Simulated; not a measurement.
### Structural relaxation of glassy Al2O3 (180 atoms)

The cell holds 180 atoms: 72 Al and 108 O. Cell: a = 12.812 Å, b = 12.537 Å, c = 12.549 Å, α = 90.2°, β = 88.7°, γ = 90.9°. 180 atoms (72 Al, 108 O) placed at random at 3.05 g/cm^3, melted at 4500 K for 20 ps at fixed volume with the Morse and Coulomb pair potential with partial charges (Pedone, Malavasi, Menziani, Cormack and Segre, J. Phys. Chem. B 110, 11780 (2006)). Quenched from 4500 K to 300 K at 20 K/ps and fixed volume, held 5 ps. The density is a measured one.; then relaxed.

| Item | Value |
| --- | --- |
| method | Kohn-Sham DFT, PBE, PAW (set soft_2), plane waves (and 1 further level or step) |
| program | unnamed code |
| settings of one run | cutoff 420 eV, 1×1×1 k-mesh, fixed occupations, threads 4, repeats 1×1×1 |
| cost | 4 runs, 18 min in all on 4 threads of Intel Xeon 6975P-C (Granite Rapids), shared host (the runs of this entry) |
| notes | One k-point samples the zone, so gaps and level spacings can miss the band edges. Between filled and empty levels lie 3.41 eV (at Γ alone); a semilocal functional tends to put such gaps too low. In a disordered cell it changes from sample to sample, and tail or defect levels can set it. |
| energy change in the relaxation | -63.13 meV/atom |
| r.m.s. displacement | 0.177 Å |
| largest displacement | 0.518 Å |
| free energy per atom | -556.8271 eV/atom |
| pressure | -0.008166 GPa |
| r.m.s. force component | 0.00361 eV/Å |
| spacing of highest filled and lowest empty level | 3.412 eV |
| wall time of the 4 DFT runs | 18 min |

Relaxation lowers the energy by 63.1 meV/atom and moves atoms by 0.18 Å r.m.s.; the r.m.s. force component goes from 0.96 to 0.0036 eV/Å, the pressure goes from 4.4 to -0.0082 GPa, and the gap from 2.90 to 3.41 eV. Displacements are taken in the final cell, so they leave out its strain. By the final cutoffs 3 of 312 bonded pairs parted and 9 joined. The cell grew by 0.8 % in volume.

[Hosts, paths, dates, database ids (printed as entryN), source tags and the programs' standing remarks are cut or masked in the printed files.]
